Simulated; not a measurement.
## The substitutional impurity I_S in MgS (F-43m) at charge +1

Wanted: the geometry of I_S at charge +1 in MgS (F-43m), and the states that it brings. We take a cell of 72 host atoms with 1 S taken out and 1 I put in.

Main program and level: unnamed code; plane-wave PAW DFT, LDA; relaxation and single points of a defect supercell at fixed charge in a uniform background.

Report form: the programs' logs are mostly left out.

### 1. Starting point

The cell holds 72 atoms: 36 Mg, 35 S and 1 I. Its edges and angles: a = 11.864 Å, b = 11.864 Å, c = 15.819 Å, α = 60.0°, β = 60.0°, γ = 60.0°. It derives from MgS (space group F-43m). Nearest the centre at fractional (0.417, 0.417, 0.562): I38 at 0.00 Å, Mg45 at 2.42 Å, Mg37 at 2.42 Å, Mg39 at 2.42 Å, Mg61 at 2.42 Å, S14 at 3.95 Å, S32 at 3.95 Å, S16 at 3.95 Å. The cell carries charge +1.

Known beforehand: the electronic dielectric constant, 4.19, and the static one, 6.60, computed on the host (DFPT, LDA).

The cell's shortest repeat is 11.9 Å.

### 2. Relaxation, LDA

Random displacements of about 0.03 Å break the site symmetry at the start, so that the relaxation can reach a distorted minimum if there is one. Forces are taken at one point at (¼, ¼, ¼). The cell holds 1 electron fewer than the neutral one, with a uniform background that keeps it neutral on the whole.

qp1.relax/input.yaml

```yaml
crystal:
  lattice:
    - [0.0, 8.3894084, 8.3894084]
    - [8.3894084, 0.0, 8.3894084]
    - [11.18587786, 11.18587786, 0.0]
  atoms:
    - { symbol: Mg, position: [0.0, 0.0, 0.0] }
    - { symbol: S, position: [0.08333333, 0.08333333, 0.0625] }
    - { symbol: Mg, position: [0.0, 0.0, 0.25] }
    - { symbol: S, position: [0.08333333, 0.08333333, 0.3125] }
    - { symbol: Mg, position: [0.0, 0.0, 0.5] }
    - { symbol: S, position: [0.08333333, 0.08333333, 0.5625] }
    - { symbol: Mg, position: [0.0, 0.0, 0.75] }
    - { symbol: S, position: [0.08333333, 0.08333333, 0.8125] }
    - { symbol: Mg, position: [0.0, 0.33333333, 0.0] }
    - { symbol: S, position: [0.08333333, 0.41666667, 0.0625] }
    - { symbol: Mg, position: [0.0, 0.33333333, 0.25] }
    - { symbol: S, position: [0.08333333, 0.41666667, 0.3125] }
    - { symbol: Mg, position: [0.0, 0.33333333, 0.5] }
    - { symbol: S, position: [0.08333333, 0.41666667, 0.5625] }
    - { symbol: Mg, position: [0.0, 0.33333333, 0.75] }
    - { symbol: S, position: [0.08333333, 0.41666667, 0.8125] }
    - { symbol: Mg, position: [0.0, 0.66666667, 0.0] }
    - { symbol: S, position: [0.08333333, 0.75, 0.0625] }
    - { symbol: Mg, position: [0.0, 0.66666667, 0.25] }
    - { symbol: S, position: [0.08333333, 0.75, 0.3125] }
    - { symbol: Mg, position: [0.0, 0.66666667, 0.5] }
    - { symbol: S, position: [0.08333333, 0.75, 0.5625] }
    - { symbol: Mg, position: [0.0, 0.66666667, 0.75] }
    - { symbol: S, position: [0.08333333, 0.75, 0.8125] }
    - { symbol: Mg, position: [0.33333333, 0.0, 0.0] }
    - { symbol: S, position: [0.41666667, 0.08333333, 0.0625] }
    - { symbol: Mg, position: [0.33333333, 0.0, 0.25] }
    - { symbol: S, position: [0.41666667, 0.08333333, 0.3125] }
    - { symbol: Mg, position: [0.33333333, 0.0, 0.5] }
    - { symbol: S, position: [0.41666667, 0.08333333, 0.5625] }
    - { symbol: Mg, position: [0.33333333, 0.0, 0.75] }
    - { symbol: S, position: [0.41666667, 0.08333333, 0.8125] }
    - { symbol: Mg, position: [0.33333333, 0.33333333, 0.0] }
    - { symbol: S, position: [0.41666667, 0.41666667, 0.0625] }
    - { symbol: Mg, position: [0.33333333, 0.33333333, 0.25] }
    - { symbol: S, position: [0.41666667, 0.41666667, 0.3125] }
    - { symbol: Mg, position: [0.33333333, 0.33333333, 0.5] }
    - { symbol: I, position: [0.41666667, 0.41666667, 0.5625] }
    - { symbol: Mg, position: [0.33333333, 0.33333333, 0.75] }
    - { symbol: S, position: [0.41666667, 0.41666667, 0.8125] }
    - { symbol: Mg, position: [0.33333333, 0.66666667, 0.0] }
    - { symbol: S, position: [0.41666667, 0.75, 0.0625] }
    - { symbol: Mg, position: [0.33333333, 0.66666667, 0.25] }
    - { symbol: S, position: [0.41666667, 0.75, 0.3125] }
    - { symbol: Mg, position: [0.33333333, 0.66666667, 0.5] }
    - { symbol: S, position: [0.41666667, 0.75, 0.5625] }
    - { symbol: Mg, position: [0.33333333, 0.66666667, 0.75] }
    - { symbol: S, position: [0.41666667, 0.75, 0.8125] }
    - { symbol: Mg, position: [0.66666667, 0.0, 0.0] }
    - { symbol: S, position: [0.75, 0.08333333, 0.0625] }
    - { symbol: Mg, position: [0.66666667, 0.0, 0.25] }
    - { symbol: S, position: [0.75, 0.08333333, 0.3125] }
    - { symbol: Mg, position: [0.66666667, 0.0, 0.5] }
    - { symbol: S, position: [0.75, 0.08333333, 0.5625] }
    - { symbol: Mg, position: [0.66666667, 0.0, 0.75] }
    - { symbol: S, position: [0.75, 0.08333333, 0.8125] }
    - { symbol: Mg, position: [0.66666667, 0.33333333, 0.0] }
    - { symbol: S, position: [0.75, 0.41666667, 0.0625] }
    - { symbol: Mg, position: [0.66666667, 0.33333333, 0.25] }
    - { symbol: S, position: [0.75, 0.41666667, 0.3125] }
    - { symbol: Mg, position: [0.66666667, 0.33333333, 0.5] }
    - { symbol: S, position: [0.75, 0.41666667, 0.5625] }
    - { symbol: Mg, position: [0.66666667, 0.33333333, 0.75] }
    - { symbol: S, position: [0.75, 0.41666667, 0.8125] }
    - { symbol: Mg, position: [0.66666667, 0.66666667, 0.0] }
    - { symbol: S, position: [0.75, 0.75, 0.0625] }
    - { symbol: Mg, position: [0.66666667, 0.66666667, 0.25] }
    - { symbol: S, position: [0.75, 0.75, 0.3125] }
    - { symbol: Mg, position: [0.66666667, 0.66666667, 0.5] }
    - { symbol: S, position: [0.75, 0.75, 0.5625] }
    - { symbol: Mg, position: [0.66666667, 0.66666667, 0.75] }
    - { symbol: S, position: [0.75, 0.75, 0.8125] }
  host:
    repeats: [3, 3, 4]
    atoms:
      - { symbol: Mg, position: [0.0, 0.0, 0.0] }
      - { symbol: S, position: [0.25, 0.25, 0.25] }
total_charge: 1
basis:
  ecutwfc: 420
  xc_grid: 2
hamiltonian:
  xc: lda
kpoints:
  mp_grid: { grid: [1, 1, 1], shift: [0.25, 0.25, 0.25] }
scf:
  occupations: { method: fixed }
  max_iter: 80
output:
  forces: true
  charged_corrections:
    epsilon: 4.19
    static_epsilon: 6.6
    defect_position: [0.416667, 0.416667, 0.5625]
relax:
  f_tol: 0.02
  max_steps: 80
  random_displacement: { amplitude: 0.03, seed: 222 }
checkpoint:
  write: "../qp1.relax.run"
  compress: false
  write_wavefunctions: true
  write_every: 100000
```

Launch:

```console
dft run input.yaml --threads 4 --pin off --max-ram 6594MiB --backend cpu --events-out ev --progress --plain --runs-dir out
```

Elapsed: 97 s, on 4 threads of Arm Neoverse V2, shared host; peak memory 3.1 GiB.

Step by step:

```tsv
step	energy less that of the first step (eV)	largest force component (eV/Å)
1	0.0000	2.3820
2	-1.9546	0.8408
3	-2.4632	0.1089
4	-2.4781	0.0501
5	-2.4790	0.0192
```

The atoms that moved most (Å, from the sites as typed, ahead of the random displacement, the mean shift of all atoms taken out):

```tsv
atom	dx	dy	dz	length
Mg39	0.237	0.237	-0.245	0.415
Mg45	0.197	-0.225	0.227	0.375
Mg61	-0.224	0.196	0.226	0.374
Mg37	-0.211	-0.210	-0.215	0.367
S44	-0.027	-0.048	0.051	0.075
S60	-0.047	-0.027	0.051	0.075
S32	-0.016	0.044	-0.048	0.067
S16	0.044	-0.016	-0.047	0.067
```

The largest force component ends at 0.0192 eV/Å, within the tolerance of 0.02 eV/Å. The energy fell by 2.48 eV, counted from the randomly displaced start.

Neighbours of I38 at the end:

```tsv
atom	distance (Å)
Mg37	2.799
Mg61	2.802
Mg45	2.802
Mg39	2.815
S40	3.977
S22	3.982
S54	3.983
S46	3.983
S62	3.984
S14	3.990
S30	3.991
S16	4.002
S32	4.003
S36	4.018
S44	4.042
S60	4.042
```

### 3. Single point on the relaxed structure

This run also reports how far each state near the gap is spread.

qp1.point/input.yaml

```yaml
crystal:
  checkpoint: "../qp1.relax.run"
  host: checkpoint
total_charge: 1
basis:
  ecutwfc: 420
  xc_grid: 2
hamiltonian:
  xc: lda
kpoints:
  mp_grid: { grid: [1, 1, 1], shift: [0.25, 0.25, 0.25] }
scf:
  occupations: { method: fixed }
  max_iter: 80
output:
  forces: true
  eigenvalues: true
  charged_corrections:
    epsilon: 4.19
    static_epsilon: 6.6
    defect_position: [0.416667, 0.416667, 0.5625]
  eigenstates: { localisation: true }
  populations: true
  band_densities: [{ bands: [v1, v1] }, { bands: [c1, c1] }]
  write_density: true
  write_potential: true
  volumetric_format: npy
checkpoint:
  write: "../qp1.point.run"
  compress: false
  write_wavefunctions: false
  write_every: 100000
```

The job ended after 40 s (4 threads; peak memory 2.9 GiB; 2.6 min of CPU time).

From eigenstates.tsv, first k-point; energies on the run's zero. The participation number counts the atoms that a state is spread over, of 72; bands count from 0.

```tsv
spin	band	energy (eV)	occupation	participation	largest share on	share
both	287	3.162	2.00	30.6	S66	0.07
both	288	3.171	2.00	29.8	S34	0.06
both	289	3.205	2.00	43.7	S72	0.04
both	290	3.243	2.00	39.6	S12	0.04
both	291	3.368	2.00	32.2	S18	0.06
both	292	3.370	2.00	43.2	S50	0.04
both	293	7.059	0.00	69.6	Mg39	0.02
both	294	7.445	0.00	56.1	Mg37	0.04
both	295	7.632	0.00	60.3	Mg39	0.03
both	296	7.677	0.00	61.1	Mg45	0.03
both	297	7.679	0.00	63.8	Mg37	0.03
```

Under LDA at one point at (¼, ¼, ¼), the highest filled state is spread over 43 of 72 atoms, and the lowest empty one, 3.69 eV above it, is spread over 70 of 72 atoms.

Valence electrons by atom (Löwdin), nearest atoms first, with the excess over far atoms of the same element, which can also hold differences between inequivalent host sites (the log counts sites from 0):

```tsv
atom	distance from the centre (Å)	electrons	excess
I38	0.02	17.560	-
Mg37	2.79	8.602	0.005
Mg61	2.79	8.603	0.006
Mg45	2.80	8.603	0.006
Mg39	2.84	8.601	0.004
S54	3.98	7.271	0.000
S62	3.98	7.271	0.000
S22	3.99	7.271	0.000
```

Smooth density of the highest filled band in the ac plane at fractional y = 0.417, through the centre, with atoms of S and I within 0.45 Å of it.

Values in units of 1e-2 Å⁻³, 13 rows by 16 columns, each cell a mean:
```
0.1 0.1 0.2 0.1 0.0 0.1 0.1 0.2 0.2 0.0 0.1 0.1 0.1 0.2 0.0 0.0
0.8 0.4 0.0 0.0 0.1 0.5 0.8 0.1 0.0 0.0 0.6 1.5 0.5 0.0 0.0 0.2
0.1 0.4 0.3 0.0 0.0 0.1 0.4 0.5 0.1 0.0 0.0 0.4 0.9 0.3 0.0 0.0
0.0 0.2 0.3 0.1 0.0 0.0 0.1 0.4 0.2 0.0 0.0 0.1 0.6 0.5 0.1 0.0
0.7 0.3 0.0 0.0 0.0 0.2 0.1 0.0 0.0 0.0 0.4 0.7 0.2 0.0 0.0 0.2
0.5 0.5 0.2 0.0 0.0 0.1 0.1 0.1 0.0 0.0 0.1 0.6 0.4 0.1 0.0 0.0
0.1 0.5 0.6 0.2 0.0 0.0 0.1 0.2 0.1 0.0 0.0 0.1 0.7 0.5 0.1 0.0
0.5 0.2 0.0 0.0 0.0 0.2 0.2 0.0 0.0 0.0 0.1 0.2 0.1 0.0 0.0 0.2
0.9 0.7 0.1 0.0 0.0 0.3 0.6 0.1 0.0 0.0 0.1 0.6 0.2 0.0 0.0 0.1
0.1 0.8 1.0 0.2 0.0 0.0 0.3 0.7 0.2 0.0 0.0 0.1 0.5 0.4 0.1 0.0
0.1 0.1 0.1 0.0 0.0 0.2 0.1 0.1 0.0 0.0 0.2 0.2 0.1 0.1 0.0 0.1
0.8 0.7 0.1 0.0 0.1 0.7 1.2 0.2 0.0 0.0 0.4 1.1 0.4 0.0 0.0 0.1
0.1 0.5 0.6 0.1 0.0 0.0 0.4 1.0 0.3 0.0 0.0 0.2 0.8 0.4 0.0 0.0
```
Columns run along a (11.9 Å), rows up along c (15.8 Å). Atoms in or near the plane, at fractional coordinates: S at (0.09, 0.06), S at (0.08, 0.31), S at (0.08, 0.56), S at (0.08, 0.82), S at (0.42, 0.06), S at (0.42, 0.31), I at (0.42, 0.56), S at (0.42, 0.81), S at (0.75, 0.06), S at (0.75, 0.31), S at (0.75, 0.56), S at (0.75, 0.81).

Smooth density of the lowest empty band in the ac plane at fractional y = 0.417, through the centre, with atoms of S and I within 0.45 Å of it.

Values in units of 1e-3 Å⁻³, 13 rows by 16 columns, each cell a mean:
```
 0.9  0.7  0.6  0.9  1.2  0.7  0.4  0.3  0.5  1.2  1.2  1.0  0.6  0.5  0.9  1.0
 2.1  2.4  1.0  1.6  0.9  1.0  2.5  1.0  0.6  0.7  0.5  1.6  1.5  0.7  0.8  0.3
 3.0  5.8  4.5  0.8  1.2  1.7  5.9  4.2  0.7  1.2  1.0  4.3  5.5  1.9  0.8  1.0
 1.8  1.1  0.7  0.5  1.5  1.2  0.7  0.8  0.5  2.0  2.3  1.2  1.0  0.5  1.0  2.2
 0.9  0.9  0.6  0.7  0.5  0.6  0.9  0.4  0.5  0.8  0.8  1.0  0.8  0.6  0.8  0.7
 4.5  5.9  4.0  0.3  0.3  1.9 -0.7  1.5  0.5  0.4  1.0  6.0  5.4  1.9  0.3  0.3
 0.9  2.2  1.7  0.5  1.1  0.8  1.1  1.5  0.4  1.2  1.4  1.3  2.4  1.1  0.6  0.9
 0.6  0.8  1.4  2.0  1.3  0.5  0.5  0.4  0.7  0.9  0.8  0.9  1.3  1.6  1.4  0.7
 4.9  5.2  2.3  1.1  0.8  2.8  6.4  3.3  0.7  1.0  0.9  5.8  5.6  1.5  1.1  0.5
 1.8  3.2  2.3  0.7  1.3  0.9  3.3  2.4  0.6  2.0  1.8  2.0  3.6  2.3  0.7  1.4
 1.3  1.0  0.7  0.9  1.2  0.8  0.4  0.3  0.6  1.3  1.4  1.1  0.7  0.5  0.9  1.3
 2.2  2.6  1.1  0.6  0.4  1.3  2.7  1.5  0.4  0.4  0.8  3.2  2.9  0.6  0.6  0.3
 2.4  4.3  3.6  0.4  0.6  0.9  2.9  2.9  0.5  0.7  0.7  2.6  3.2  1.4  0.5  0.6
```
Columns run along a (11.9 Å), rows up along c (15.8 Å). Atoms in or near the plane, at fractional coordinates: S at (0.09, 0.06), S at (0.08, 0.31), S at (0.08, 0.56), S at (0.08, 0.82), S at (0.42, 0.06), S at (0.42, 0.31), I at (0.42, 0.56), S at (0.42, 0.81), S at (0.75, 0.06), S at (0.75, 0.31), S at (0.75, 0.56), S at (0.75, 0.81).

Valence density in the ac plane at fractional y = 0.417, through the centre, with atoms of S and I within 0.45 Å of it. It is the smooth field of the valence electrons, not physical close to the nuclei.

Ten steps, logarithmic in the rise over the least value, from '0' (0 e/Å³) to '9' (15 e/Å³), each cell a mean:
```
111122111111111221111111112111011
110000000011100000000111000000001
332210000122332100001223211000012
444432000123444320001244443200012
343343210013433442100134334321002
133443211011234442111113344321111
111111110000011111101111112111011
110000000011100000000111000000001
332100000123332100001223221000012
444431000135787421001234443200012
343343210124799842100134334421002
133443210012356643210012344421111
111111110000112221100011112211111
110000000011100000000011000000001
232110000122321000000122211000012
444432000124444310001234443200012
343343210013433432100134324421001
133443211111344442110113444431111
111122111111111221101111122211111
110000000011100000000111000000001
232100000122322100001233210000011
344432000123444320001244443100012
343343210013433442100134334321001
133444311111334442111113344321111
```
Columns run along a (11.9 Å), rows up along c (15.8 Å). Atoms in or near the plane, at fractional coordinates: S at (0.09, 0.06), S at (0.08, 0.31), S at (0.08, 0.56), S at (0.08, 0.82), S at (0.42, 0.06), S at (0.42, 0.31), I at (0.42, 0.56), S at (0.42, 0.81), S at (0.75, 0.06), S at (0.75, 0.31), S at (0.75, 0.56), S at (0.75, 0.81).

### 4. A variation

The first relaxation is repeated from undisplaced atoms, with a change in its input.

qp1.try0/input.yaml

```yaml
crystal:
  lattice:
    - [0.0, 8.3894084, 8.3894084]
    - [8.3894084, 0.0, 8.3894084]
    - [11.18587786, 11.18587786, 0.0]
  atoms:
    - { symbol: Mg, position: [0.0, 0.0, 0.0] }
    - { symbol: S, position: [0.08333333, 0.08333333, 0.0625] }
[... 11 atom lines left out ...]
    - { symbol: S, position: [0.08333333, 0.41666667, 0.5625] }
[... 1 atom line left out ...]
    - { symbol: S, position: [0.08333333, 0.41666667, 0.8125] }
[... 5 atom lines left out ...]
    - { symbol: S, position: [0.08333333, 0.75, 0.5625] }
[... 9 atom lines left out ...]
    - { symbol: S, position: [0.41666667, 0.08333333, 0.8125] }
[... 4 atom lines left out ...]
    - { symbol: Mg, position: [0.33333333, 0.33333333, 0.5] }
    - { symbol: I, position: [0.41666667, 0.41666667, 0.5625] }
    - { symbol: Mg, position: [0.33333333, 0.33333333, 0.75] }
    - { symbol: S, position: [0.41666667, 0.41666667, 0.8125] }
[... 3 atom lines left out ...]
    - { symbol: S, position: [0.41666667, 0.75, 0.3125] }
    - { symbol: Mg, position: [0.33333333, 0.66666667, 0.5] }
    - { symbol: S, position: [0.41666667, 0.75, 0.5625] }
[... 14 atom lines left out ...]
    - { symbol: Mg, position: [0.66666667, 0.33333333, 0.5] }
[... 10 atom lines left out ...]
    - { symbol: S, position: [0.75, 0.75, 0.8125] }
  host:
    repeats: [3, 3, 4]
    atoms:
      - { symbol: Mg, position: [0.0, 0.0, 0.0] }
      - { symbol: S, position: [0.25, 0.25, 0.25] }
total_charge: 1
basis:
  ecutwfc: 420
  xc_grid: 2
hamiltonian:
  xc: lda
kpoints:
  mp_grid: { grid: [1, 1, 1], shift: [0.25, 0.25, 0.25] }
scf:
  occupations: { method: fermi_dirac, width: 0.01 }
  max_iter: 80
output:
  forces: true
  charged_corrections:
    epsilon: 4.19
    static_epsilon: 6.6
    defect_position: [0.416667, 0.416667, 0.5625]
relax:
  f_tol: 0.02
  max_steps: 40
  escape_saddle: false
```

Wall time 96 s (4 threads); peak memory 2.9 GiB; 6.1 min of CPU time.

The change under test: symmetric start. Keys that steer the run, such as step limits, occupations and the start, can differ too, as the input shows.

Relaxation path:

```tsv
step	energy less that of the first step (eV)	largest force component (eV/Å)
1	0.0000	2.1074
2	-1.8157	0.7173
3	-2.2327	0.1076
4	-2.2467	0.0214
5	-2.2476	0.0057
```

Forces are held to the 2 operations that the run works with; a distortion that breaks them can't arise in this run.

The atoms that moved most (Å):

```tsv
atom	dx	dy	dz	length
Mg39	0.235	0.235	-0.239	0.409
Mg61	-0.223	0.202	0.226	0.377
Mg45	0.202	-0.223	0.226	0.377
Mg37	-0.213	-0.213	-0.217	0.371
S44	-0.025	-0.046	0.050	0.072
S60	-0.046	-0.025	0.050	0.072
S16	0.042	-0.015	-0.045	0.064
S32	-0.015	0.042	-0.045	0.064
```

With the change (symmetric start) the relaxation ends 0.000 eV below the first, level with it.

From the caveats of place-levels on the LDA run of this state at one point at (¼, ¼, ¼), each cut to its opening words:

- charge +1: how wide its charge is, is not read beside other atoms or cores, and a band state would take no correction

The relaxation ends 31 meV an atom lower, with a largest force component of 0.0057 eV/Å.

### 5. Summary of results

```
charge                                                                 : +1
total moment                                                           : none, the run has no spin polarisation
energy gained in the first finished relaxation of this state as set up : 2.48 eV, from the randomly displaced start
largest displacement from the ideal sites                              : 0.42 Å
neighbours of I38                                                      : Mg 2.80, Mg 2.80, Mg 2.80, Mg 2.81, S 3.98, S 3.98, S 3.98, S 3.98, S 3.98, S 3.99, S 3.99, S 4.00, S 4.00, S 4.02 Å
correction by place-levels, image charge and alignment (LDA)           : 0.40 eV
move of I38 off its site                                               : 0.02 Å
highest filled state at the first k-point                              : spread over 43 of 72 atoms
lowest empty state at the first k-point                                : 3.69 eV above it, spread over 70 of 72 atoms
```

In words: At charge +1 the cell relaxes by 2.48 eV from its start (a figure that depends in part on that start) in its first finished relaxation; after the last one (LDA) atoms stand up to 0.42 Å from the ideal sites; at the first k-point the highest filled state is spread over 43 of 72 atoms and the lowest empty one lies 3.69 eV above it. place-levels (LDA) holds charge +1 at 0 μB, and puts (+1/0) at 3.38 eV (with band filling) above the valence top, with a gap of 3.36 eV. The energy fell by 2.479 eV from the randomly displaced start; against the sites as typed, Mg39 ends farthest off, by 0.42 Å, once the mean shift is taken out. With the change (symmetric start) the relaxation ends 0.000 eV below the first, level with it. Limits: one k-point off the zone centre stands for the whole zone; LDA makes the gap too small and tends to spread out bound carriers; spin–orbit coupling, which can matter with heavy atoms, is left out.

[Logs are printed without paths, hosts, clocks, repeated set-up lines and the standing remarks that a program may print on its own settings, such as how far it seeks lower states.]

[Hosts, paths, dates, database ids (printed as entryN), source tags and the programs' standing remarks are cut or masked in the printed files.]

[A defect's name tells the site on which it was built; relaxed atoms can leave that site.]

[For some hosts the program warned that the k-mesh of the response run may be too coarse for force constants and the static dielectric constant; such warnings are not shown here.]
